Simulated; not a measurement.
# Preparing AlBO3 (R-3c) as a host crystal, part 2 of 2

Before any defect goes in: AlBO3 (R-3c) at rest, and how it screens a charge.

Plane-wave PAW DFT, PBEsol; relaxation of the host's cell and atoms (the session's first sound run).

So far. Step 3 (Dielectric tensors of the host): The principal values of the electronic dielectric tensor are 3.06, 3.35 and 3.35. The principal values of the static dielectric tensor are 8.51, 8.63 and 8.63.

### 4. Defect free supercell on its symmetric sites

This cell, the one that will hold the defects, is built from the relaxed host. It is run at the k-points of the defect runs; forces that show here come from the change of settings, chiefly the coarser sampling.

This step: plane-wave PAW DFT, PBEsol; single point of the defect-free supercell.

System of this step: AlBO3 (R-3c). The cell holds 80 atoms: 16 Al, 16 B and 48 O. Its edges and angles: a = 10.516 Å, b = 10.516 Å, c = 10.516 Å, α = 50.4°, β = 50.4°, γ = 50.4°.

File pristine.point/input.yaml:

```yaml
crystal:
  lattice:
    - [4.4753042491, 2.5838181129, 9.1582650571]
    - [-4.4753042491, 2.5838181129, 9.1582650571]
    - [0.0, -5.1676362259, 9.1582650571]
  atoms:
    - { symbol: Al, position: [0.0, 0.0, 0.0] }
    - { symbol: Al, position: [0.25, 0.25, 0.25] }
    - { symbol: B, position: [0.125, 0.125, 0.125] }
    - { symbol: B, position: [0.375, 0.375, 0.375] }
    - { symbol: O, position: [0.125, 0.4706316314, 0.2793683686] }
    - { symbol: O, position: [0.4706316314, 0.2793683686, 0.125] }
    - { symbol: O, position: [0.2206316314, 0.375, 0.0293683686] }
    - { symbol: O, position: [0.375, 0.0293683686, 0.2206316314] }
    - { symbol: O, position: [0.0293683686, 0.2206316314, 0.375] }
    - { symbol: O, position: [0.2793683686, 0.125, 0.4706316314] }
    - { symbol: Al, position: [0.0, 0.0, 0.5] }
    - { symbol: Al, position: [0.25, 0.25, 0.75] }
    - { symbol: B, position: [0.125, 0.125, 0.625] }
    - { symbol: B, position: [0.375, 0.375, 0.875] }
    - { symbol: O, position: [0.125, 0.4706316314, 0.7793683686] }
    - { symbol: O, position: [0.4706316314, 0.2793683686, 0.625] }
    - { symbol: O, position: [0.2206316314, 0.375, 0.5293683686] }
    - { symbol: O, position: [0.375, 0.0293683686, 0.7206316314] }
    - { symbol: O, position: [0.0293683686, 0.2206316314, 0.875] }
    - { symbol: O, position: [0.2793683686, 0.125, 0.9706316314] }
    - { symbol: Al, position: [0.0, 0.5, 0.0] }
    - { symbol: Al, position: [0.25, 0.75, 0.25] }
    - { symbol: B, position: [0.125, 0.625, 0.125] }
    - { symbol: B, position: [0.375, 0.875, 0.375] }
    - { symbol: O, position: [0.125, 0.9706316314, 0.2793683686] }
    - { symbol: O, position: [0.4706316314, 0.7793683686, 0.125] }
    - { symbol: O, position: [0.2206316314, 0.875, 0.0293683686] }
    - { symbol: O, position: [0.375, 0.5293683686, 0.2206316314] }
    - { symbol: O, position: [0.0293683686, 0.7206316314, 0.375] }
    - { symbol: O, position: [0.2793683686, 0.625, 0.4706316314] }
    - { symbol: Al, position: [0.0, 0.5, 0.5] }
    - { symbol: Al, position: [0.25, 0.75, 0.75] }
    - { symbol: B, position: [0.125, 0.625, 0.625] }
    - { symbol: B, position: [0.375, 0.875, 0.875] }
    - { symbol: O, position: [0.125, 0.9706316314, 0.7793683686] }
    - { symbol: O, position: [0.4706316314, 0.7793683686, 0.625] }
    - { symbol: O, position: [0.2206316314, 0.875, 0.5293683686] }
    - { symbol: O, position: [0.375, 0.5293683686, 0.7206316314] }
    - { symbol: O, position: [0.0293683686, 0.7206316314, 0.875] }
    - { symbol: O, position: [0.2793683686, 0.625, 0.9706316314] }
    - { symbol: Al, position: [0.5, 0.0, 0.0] }
    - { symbol: Al, position: [0.75, 0.25, 0.25] }
    - { symbol: B, position: [0.625, 0.125, 0.125] }
    - { symbol: B, position: [0.875, 0.375, 0.375] }
    - { symbol: O, position: [0.625, 0.4706316314, 0.2793683686] }
    - { symbol: O, position: [0.9706316314, 0.2793683686, 0.125] }
    - { symbol: O, position: [0.7206316314, 0.375, 0.0293683686] }
    - { symbol: O, position: [0.875, 0.0293683686, 0.2206316314] }
    - { symbol: O, position: [0.5293683686, 0.2206316314, 0.375] }
    - { symbol: O, position: [0.7793683686, 0.125, 0.4706316314] }
    - { symbol: Al, position: [0.5, 0.0, 0.5] }
    - { symbol: Al, position: [0.75, 0.25, 0.75] }
    - { symbol: B, position: [0.625, 0.125, 0.625] }
    - { symbol: B, position: [0.875, 0.375, 0.875] }
    - { symbol: O, position: [0.625, 0.4706316314, 0.7793683686] }
    - { symbol: O, position: [0.9706316314, 0.2793683686, 0.625] }
    - { symbol: O, position: [0.7206316314, 0.375, 0.5293683686] }
    - { symbol: O, position: [0.875, 0.0293683686, 0.7206316314] }
    - { symbol: O, position: [0.5293683686, 0.2206316314, 0.875] }
    - { symbol: O, position: [0.7793683686, 0.125, 0.9706316314] }
    - { symbol: Al, position: [0.5, 0.5, 0.0] }
    - { symbol: Al, position: [0.75, 0.75, 0.25] }
    - { symbol: B, position: [0.625, 0.625, 0.125] }
    - { symbol: B, position: [0.875, 0.875, 0.375] }
    - { symbol: O, position: [0.625, 0.9706316314, 0.2793683686] }
    - { symbol: O, position: [0.9706316314, 0.7793683686, 0.125] }
    - { symbol: O, position: [0.7206316314, 0.875, 0.0293683686] }
    - { symbol: O, position: [0.875, 0.5293683686, 0.2206316314] }
    - { symbol: O, position: [0.5293683686, 0.7206316314, 0.375] }
    - { symbol: O, position: [0.7793683686, 0.625, 0.4706316314] }
    - { symbol: Al, position: [0.5, 0.5, 0.5] }
    - { symbol: Al, position: [0.75, 0.75, 0.75] }
    - { symbol: B, position: [0.625, 0.625, 0.625] }
    - { symbol: B, position: [0.875, 0.875, 0.875] }
    - { symbol: O, position: [0.625, 0.9706316314, 0.7793683686] }
    - { symbol: O, position: [0.9706316314, 0.7793683686, 0.625] }
    - { symbol: O, position: [0.7206316314, 0.875, 0.5293683686] }
    - { symbol: O, position: [0.875, 0.5293683686, 0.7206316314] }
    - { symbol: O, position: [0.5293683686, 0.7206316314, 0.875] }
    - { symbol: O, position: [0.7793683686, 0.625, 0.9706316314] }
basis:
  ecutwfc: 420
  xc_grid: 2
hamiltonian:
  xc: pbesol
kpoints:
  mp_grid: { grid: [1, 1, 1] }
scf:
  occupations: { method: fermi_dirac, width: 0.01 }
  max_iter: 80
output:
  forces: true
checkpoint:
  write: "../pristine.point.run"
  compress: false
  write_wavefunctions: false
  write_every: 100000
```

Started as:

```console
> dft run input.yaml --threads 32 --pin off --max-ram 84787MiB --backend cuda --events-out ev --progress --plain --runs-dir out --max-vram 78GiB
```

Numbers of over 12 decimals in the logs are rounded to 6 here.

The program printed:

```text
[...]
device memory: the entry about to start is reckoned to put 2.9 GiB on a device that reports 174.3 GiB free (of which the cap on the GPU budget leaves the run 78.0 GiB)
GPU FFT provider: cuFFT
GPU libraries: cuBLAS 13.8.1, cuFFT 12.4.0, cuSOLVER 12.3.2
GPU matrix products: emulated (plane waves: as basis.precision tells), large ones in fixed point in workspaces of 1.00 GiB
Crystal: 80 atoms, lattice volume = 635.403 Å³
Basis set: ecut = 420 eV, 12439 PW (Γ), exchange–correlation on 144×144×144 points (8 copies of the dense FFT grid, shifted against one another)
Bands: 272, of which v1, the nominal top of the filled ones, is band 192 counted from 1 (191 counted from 0)
Symmetry: 96 space group operations
[...]
k-points: 1
[...]
GPU buffer pool allocated for 373248 grid points (all kernels)
GPU transforms: local potential and band sums: pruned to the plane-wave sphere, on 72×72×72
[...]
SCF iter   1: F=—  HF=-37855.672716 eV  |Δ(HF+E_count)|=         —  Δρ=1.40e-2  dr2=9.01e-1  Hψ=1162
[...]
SCF iter   6: F=-37855.393596 eV  HF=-37855.393596 eV  |Δ(HF+E_count)|=   7.94e-7  Δρ=2.13e-6  dr2=2.83e-8  Hψ=754
SCF 1 converged in 6 iterations: F = -37855.393596 eV  dr2 = 2.83e-8
[...]
SCF converged after 6 iterations
Free energy (F): -37855.393596 eV
[...]
Internal energy: -37855.393596 eV  (E = F + TS)
E sigma→0 (E₀):  -37855.393596 eV
Fermi energy:    10.224665 eV
[...]
--- Forces (eV/Å), atoms counted from 1 ---
  atom   1  Al    -0.00000000     0.00000000     0.00000000
  atom   2  Al    -0.00000000    -0.00000000     0.00000000
  atom   3  B     -0.00000000    -0.00000000     0.00000000
  atom   4  B      0.00000000    -0.00000000    -0.00000000
  atom   5  O      0.01466215    -0.02539559    -0.00000000
  atom   6  O     -0.02932430     0.00000000    -0.00000000
  [... 74 more lines of this table ...]
  max |Σ_I F_I| component: 6.42e-17 eV/Å
```

Wall time 1.5 s (1 × NVIDIA GB200 with 32 threads of Arm Neoverse V2, shared host); peak memory 1.1 GiB.

### 5. Defect free supercell relaxed from displaced atoms

This step: plane-wave PAW DFT, PBEsol; relaxation of the defect-free supercell from random displacements, a test of the host's stability.

pristine.rattled/input.yaml, as its differences from pristine.point/input.yaml of step 4:

```diff
@@ -98,4 +98,8 @@
   forces: true
+relax:
+  f_tol: 0.015
+  max_steps: 120
+  random_displacement: { amplitude: 0.06, seed: 9516 }
 checkpoint:
-  write: "../pristine.point.run"
+  write: "../pristine.rattled.run"
   compress: false
```

The program printed:

```text
[...]
GPU FFT provider: cuFFT
GPU libraries: cuBLAS 13.8.1, cuFFT 12.4.0, cuSOLVER 12.3.2
[...]
Crystal: 80 atoms, lattice volume = 635.403 Å³
Basis set: ecut = 420 eV, 12439 PW (Γ), exchange–correlation on 144×144×144 points (8 copies of the dense FFT grid, shifted against one another)
Bands: 272, of which v1, the nominal top of the filled ones, is band 192 counted from 1 (191 counted from 0)
Symmetry: 1 space group operations
k-points: 1
[...]
GPU buffer pool allocated for 373248 grid points (all kernels)
[...]
SCF iter   1: F=—  HF=-37852.098703 eV  |Δ(HF+E_count)|=         —  Δρ=1.40e-2  dr2=8.94e-1  Hψ=1317
[...]
SCF iter   6: F=-37851.820123 eV  HF=-37851.820123 eV  |Δ(HF+E_count)|=   5.83e-6  Δρ=1.57e-5  dr2=9.34e-7  Hψ=824
SCF 1 converged in 6 iterations: F = -37851.820123 eV  dr2 = 9.34e-7
[...]
relax step   1: F+E_penalty+E_count = -37851.82012299 eV  Δ(F+E_penalty+E_count) = +0.000e0 eV  max|allowed force component| = 4.944e0 eV/Å  Δτ_max = 0.0000 Å  (6 SCF iters, dr2 threshold 5.63e-6 eV, accepted)
[...]
relax step   2: F+E_penalty+E_count = -37854.16972562 eV  Δ(F+E_penalty+E_count) = -2.350e0 eV  max|allowed force component| = 2.808e0 eV/Å  Δτ_max = 0.0666 Å  (5 SCF iters, dr2 threshold 1.00e-4 eV, accepted)
relax step   3: F+E_penalty+E_count = -37855.39278422 eV  Δ(F+E_penalty+E_count) = -1.223e0 eV  max|allowed force component| = 3.875e-2 eV/Å  Δτ_max = 0.0737 Å  (5 SCF iters, dr2 threshold 1.00e-4 eV, accepted)
relax step   4: F+E_penalty+E_count = -37855.39279345 eV  Δ(F+E_penalty+E_count) = -9.235e-6 eV  max|allowed force component| = 3.890e-2 eV/Å  Δτ_max = 0.0000 Å  (4 SCF iters, accepted)
SCF iter   1: F=—  HF=-37855.392552 eV  |Δ(HF+E_count)|=         —  Δρ=5.44e-4  dr2=1.15e-3  Hψ=518
[...]
SCF iter   5: F=-37855.394015 eV  HF=-37855.394015 eV  |Δ(HF+E_count)|=   4.44e-8  Δρ=4.14e-6  dr2=9.36e-8  Hψ=795
SCF 5 converged in 5 iterations: F = -37855.394015 eV  dr2 = 9.36e-8
relax step   5: F+E_penalty+E_count = -37855.39401482 eV  Δ(F+E_penalty+E_count) = -1.221e-3 eV  max|allowed force component| = 7.636e-4 eV/Å  Δτ_max = 0.0056 Å  (5 SCF iters, accepted)
SCF converged after 5 iterations
Free energy (F): -37855.394015 eV
[...]
Internal energy: -37855.394015 eV  (E = F + TS)
E sigma→0 (E₀):  -37855.394015 eV
Fermi energy:    10.221790 eV
[...]
--- Forces (eV/Å), atoms counted from 1 ---
  atom   1  Al     0.00000500    -0.00008930    -0.00000276
  atom   2  Al     0.00007780    -0.00002838     0.00045021
  atom   3  B      0.00001415     0.00031869     0.00008426
  atom   4  B      0.00023500     0.00017695    -0.00011348
  atom   5  O     -0.00019732     0.00027363    -0.00023724
  atom   6  O     -0.00001692    -0.00006868    -0.00017487
  [... 74 more lines of this table ...]
  max |Σ_I F_I| component: 5.12e-5 eV/Å
--- Relaxed structure (5 steps of the walk, 5 accepted, 0 SCFs on fresh bases) ---
  F+E_penalty+E_count = -37855.39401482 eV   max|allowed force component| = 7.636e-4 eV/Å
  atoms:
    - { symbol: Al, position: [-0.000695, 0.000601, 0.000588] }
    - { symbol: Al, position: [0.249301, 0.250605, 0.250588] }
    - { symbol: B, position: [0.124305, 0.125601, 0.125590] }
    - { symbol: B, position: [0.374305, 0.375600, 0.375594] }
    - { symbol: O, position: [0.124309, 0.471168, 0.280023] }
    - { symbol: O, position: [0.469872, 0.280041, 0.125586] }
  [... 74 more lines of this table ...]
```

Run time: 2.6 s. Hardware: 1 × NVIDIA GB200 with 32 threads; peak memory 1.1 GiB.

The steps of the relaxation:

| step | energy less that of the first step (eV) | largest force component (eV/Å) |
| --- | --- | --- |
| 1 | 0.0000 | 4.9436 |
| 2 | -2.3496 | 2.8077 |
| 3 | -3.5727 | 0.0388 |
| 4 | -3.5727 | 0.0389 |
| 5 | -3.5739 | 0.0008 |

The relaxation ends 45 meV an atom lower than the displaced start, with a largest force component of 7.6e-4 eV/Å.

### 6. What came out

```yaml
primitive_cell_vectors_lengths: 5.258, 5.258, 5.258 Å
electronic_dielectric_constant: principal values (3.06, 3.35, 3.35)
static_dielectric_constant: principal values (8.51, 8.63, 8.63)
gap_on_the_k_mesh_of_the_response_run_pbesol: 5.82 eV
symmetric_supercell_less_the_displaced_and_relaxed_one: 0.000 eV
```

**Reading.** Step 5: The energy fell by 3.574 eV from the randomly displaced start; the atoms end within 0.005 Å of the sites as typed, once the mean shift is taken out. The displaced cell ends within 0.01 eV of the symmetric one, so no lower structure shows in this supercell. The k-mesh can miss the band edges, so this gap is an upper bound at this level. All at zero temperature.

[Logs are printed without paths, hosts, clocks, repeated set-up lines and the standing remarks that a program may print on its own settings, such as how far it seeks lower states.]

[Hosts, paths, dates, database ids (printed as entryN), source tags and the programs' standing remarks are cut or masked in the printed files.]

[Runs of the host that timed out are not shown.]

[For some hosts the program warned that the k-mesh of the response run may be too coarse for force constants and the static dielectric constant; such warnings are not always shown.]
